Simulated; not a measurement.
# Charge state −2 of Cd_S in CdS (P6_3mc), part 2 of 2

One charge state (−2) of a antisite in CdS (P6_3mc), run in a cell of 72 host atoms with 1 S taken out and 1 Cd put in.

Plane-wave PAW DFT, r2SCAN; relaxation and single points of a defect supercell at fixed charge in a uniform background.

So far: The starting structure; Relaxation, r2SCAN.

### 2. Relaxation, r2SCAN (continued)

Level of this step: plane-wave PAW DFT, r2SCAN; relaxation of all atoms of a defect supercell at fixed charge in a uniform background; PAW set soft_1.

Relaxation path:

```tsv
step	energy less that of the first step (eV)	largest force component (eV/Å)
1	0.0000	0.7996
2	-0.9880	0.4370
3	-1.3005	0.3926
4	-1.5318	0.2063
5	-1.6150	0.1004
6	-1.6756	0.1247
7	-1.7034	0.1973
8	-1.7329	0.0854
9	-1.7568	0.1913
10	-1.7705	0.1252
11	-1.7784	0.0470
12	-1.7816	0.0335
13	-1.7827	0.0104
14	-1.7830	0.0094
```

The atoms that moved most (Å, from the sites as typed, ahead of the random displacement, the mean shift of all atoms taken out):

```tsv
atom	dx	dy	dz	length
Cd35	0.868	-0.505	-0.491	1.118
Cd30	-0.790	0.369	0.206	0.896
Cd62	-0.703	0.482	0.209	0.878
Cd38	0.698	-0.412	0.172	0.829
Cd33	0.206	-0.111	-0.468	0.523
S60	0.171	0.136	-0.254	0.335
S28	-0.032	-0.208	-0.244	0.323
S3	-0.234	-0.147	-0.032	0.278
```

The largest force component ends at 0.0094 eV/Å, within the tolerance of 0.02 eV/Å. The energy fell by 1.78 eV, counted from the randomly displaced start.

Neighbours of Cd35 at the end:

```tsv
atom	distance (Å)
Cd33	2.641
Cd62	2.722
Cd30	2.726
Cd38	2.998
S27	3.254
S59	3.267
Cd54	3.782
Cd57	3.808
Cd25	3.808
```

### 3. Levels and charges at this geometry

The relaxed structure is kept and the sampling changed to a 2×2×2 shifted mesh. This run also reports how far each state near the gap is spread.

The sampling is now a 2×2×2 shifted mesh.

Input file qm2.point/input.yaml:

```yaml
crystal:
  checkpoint: "../qm2.relax.run"
  host: checkpoint
total_charge: -2
basis:
  ecutwfc: 500
  xc_grid: 2
hamiltonian:
  xc: r2scan
  pseudopotentials: { kind: paw, paw: { folder: soft_1 } }
kpoints:
  mp_grid: { grid: [2, 2, 2], shift: [0.5, 0.5, 0.5] }
scf:
  occupations: { method: fermi_dirac, width: 0.01 }
  max_iter: 80
output:
  forces: true
  eigenvalues: true
  charged_corrections:
    epsilon: [6.29, 6.29, 6.38]
    static_epsilon: [9.82, 9.82, 10.49]
    defect_position: [0.555556, 0.444444, 0.438447]
  eigenstates: { localisation: true }
  populations: true
  band_densities: [{ bands: [v1, v1] }, { bands: [c1, c1] }]
  write_density: true
  write_potential: true
  volumetric_format: npy
  elf: true
checkpoint:
  read: "../qm2.relax.run"
  write: "../qm2.point.run"
  compress: false
  write_wavefunctions: false
  write_every: 100000
```

Run with:

```bash
> dft run input.yaml --threads 32 --pin off --max-ram 56524MiB --backend cuda --events-out ev --progress --plain --runs-dir out --max-vram 78GiB
```

Numbers of over 12 decimals in the logs are rounded to 6 here.

The log of the run:

```text
crystal.checkpoint: the structure is that of <dir>, a `relax` run, at its step 14: its result, under r2scan at a charge of -2 e; 72 atoms read, 0 with a starting moment; crystal.structure_sha256 for t [...]
[...]
Crystal: 72 atoms, lattice volume = 1829.073 Å³
Basis set: ecut = 500 eV, 46549 PW (Γ), exchange–correlation on 192×192×200 points (8 copies of the dense FFT grid, shifted against one another)
Bands: 572, of which v1, the nominal top of the filled ones, is band 476 counted from 1 (475 counted from 0)
[...]
SCF iter   2: F=—  HF=-337665.262052 eV  |F-HF|=—  |Δ(HF+E_count)|=   5.79e-3  Δρ=4.80e-4  dr2=3.99e-3  dr2_τ=8.53e-5  ethr=1.62e-6  ⟨swp⟩=2.0  Hψ=3652  notcnv=0  defer=3
[...]
SCF iter   6: F=—  HF=-337665.278940 eV  |F-HF|=—  |Δ(HF+E_count)|=   3.00e-7  Δρ=3.17e-6  dr2=2.11e-7  dr2_τ=1.22e-8  ethr=2.80e-10  ⟨swp⟩=2.0  Hψ=3898  notcnv=0  defer=3
SCF iter   7: F=-337665.278939 eV  HF=-337665.278939 eV  |F-HF|=2.91e-9  |Δ(HF+E_count)|=   4.33e-8  Δρ=1.05e-6  dr2=2.38e-8  dr2_τ=1.32e-9  ethr=1.05e-11  ⟨swp⟩=17.8  Hψ=29385  notcnv=0
SCF 1 converged in 7 iterations: F = -337665.278939 eV  dr2 = 2.38e-8
[...]
SCF converged after 7 iterations
[...]
--- Löwdin populations: 72 sites ---
[...]
spilling = 0.007813 (of n_electrons = 952.000000)
--- Band densities, each state counted as filled ---
[...]
```

It took 8.5 s on 1 × NVIDIA GB200 with 32 threads of Arm Neoverse V2, shared host; peak memory 4.1 GiB.

Reading the cycles: dr2 is the Hartree energy of the density residual (eV), the measure of convergence; HF is the Harris–Foulkes estimate of the energy, which meets the free energy F at convergence.

Under r2SCAN at a 2×2×2 shifted mesh the largest force component on this structure is 0.06 eV/Å.

From eigenstates.tsv, first k-point; energies on the run's zero. The participation number counts the atoms that a state is spread over, of 72; bands count from 0.

```tsv
spin	band	energy (eV)	occupation	participation	largest share on	share
both	470	6.019	2.00	43.3	S16	0.05
both	471	6.106	2.00	26.4	S27	0.11
both	472	6.132	2.00	45.7	S59	0.05
both	473	6.177	2.00	38.4	S3	0.06
both	474	7.912	2.00	10.1	Cd35	0.23
both	475	8.088	2.00	10.5	Cd62	0.18
both	476	9.131	0.00	32.8	Cd35	0.10
both	477	9.279	0.00	53.2	Cd35	0.06
both	478	9.799	0.00	58.0	Cd21	0.04
both	479	9.847	0.00	58.0	Cd35	0.04
both	480	9.983	0.00	63.7	Cd53	0.03
```

Under r2SCAN at the first k-point of a 2×2×2 shifted mesh, the highest filled state is spread over 10 of 72 atoms, and the lowest empty one, 1.04 eV above it, is spread over 33 of 72 atoms.

From the caveats of place-levels on the r2SCAN run of this state at a 2×2×2 shifted mesh, each cut to its opening words:

- charge −2: it parts from the run at its places by a charge that spreads by about 2 Å along one vector (1.9 Å or more is wide), by its potential at epsilon [6.29, 6.29, [...]
- charge −2: a band-filling correction moves a carrier to the host's band edge, which changes its energy by -1.025 eV
- charge −2: its displacements don't fall off away from the defect: farther atoms stand 0.07 Å off the host's places

### 4. Summary of results

| Property | Result |
| --- | --- |
| charge | −2 |
| total moment | none, the run has no spin polarisation |
| energy gained in the first finished relaxation of this state as set up | 1.78 eV, from the randomly displaced start |
| largest displacement from the ideal sites | 1.12 Å |
| neighbours of Cd35 | Cd 2.64, Cd 2.72, Cd 2.73, Cd 3.00, S 3.25, S 3.27 Å |
| move of Cd35 off its site | 1.12 Å |
| highest filled state at the first k-point | spread over 10 of 72 atoms |
| lowest empty state at the first k-point | 1.04 eV above it, spread over 33 of 72 atoms |

At charge −2 the cell relaxes by 1.78 eV from its start (a figure that depends in part on that start) in its first finished relaxation; after the last one (r2SCAN) atoms stand up to 1.12 Å from the ideal sites; at the first k-point the highest filled state is spread over 10 of 72 atoms and the lowest empty one lies 1.04 eV above it. place-levels (r2SCAN) holds charge −2 at 0 μB, and puts (−1/−2) at 2.01 eV (with band filling) above the valence top, with a gap of 1.63 eV. The energy fell by 1.783 eV from the randomly displaced start; against the sites as typed, Cd35 ends farthest off, by 1.12 Å, once the mean shift is taken out. Cd35 ends 1.12 Å from where it was put, so the defect's name tells the start alone. Against a neutral run at the same places, place-levels reads the difference in charge as wide (2.02 Å where it is widest against the cell, wide from 1.87 Å); the carrier so read can be that of either run. Under r2SCAN at a 2×2×2 shifted mesh, the place-levels run that reads this state adds a band-filling term of -1.03 eV, which it does where it finds carriers beyond a band edge of the host. Limits: r2SCAN makes the gap too small and tends to spread out bound carriers; spin–orbit coupling, which can matter with heavy atoms, is left out.

[Logs are printed without paths, hosts, clocks, repeated set-up lines and the standing remarks that a program may print on its own settings, such as how far it seeks lower states.]

[Hosts, paths, dates, database ids (printed as entryN), source tags and the programs' standing remarks are cut or masked in the printed files.]

[A defect's name tells the site on which it was built; relaxed atoms can leave that site.]

[For some hosts the program warned that the k-mesh of the response run may be too coarse for force constants and the static dielectric constant; such warnings are not shown here.]
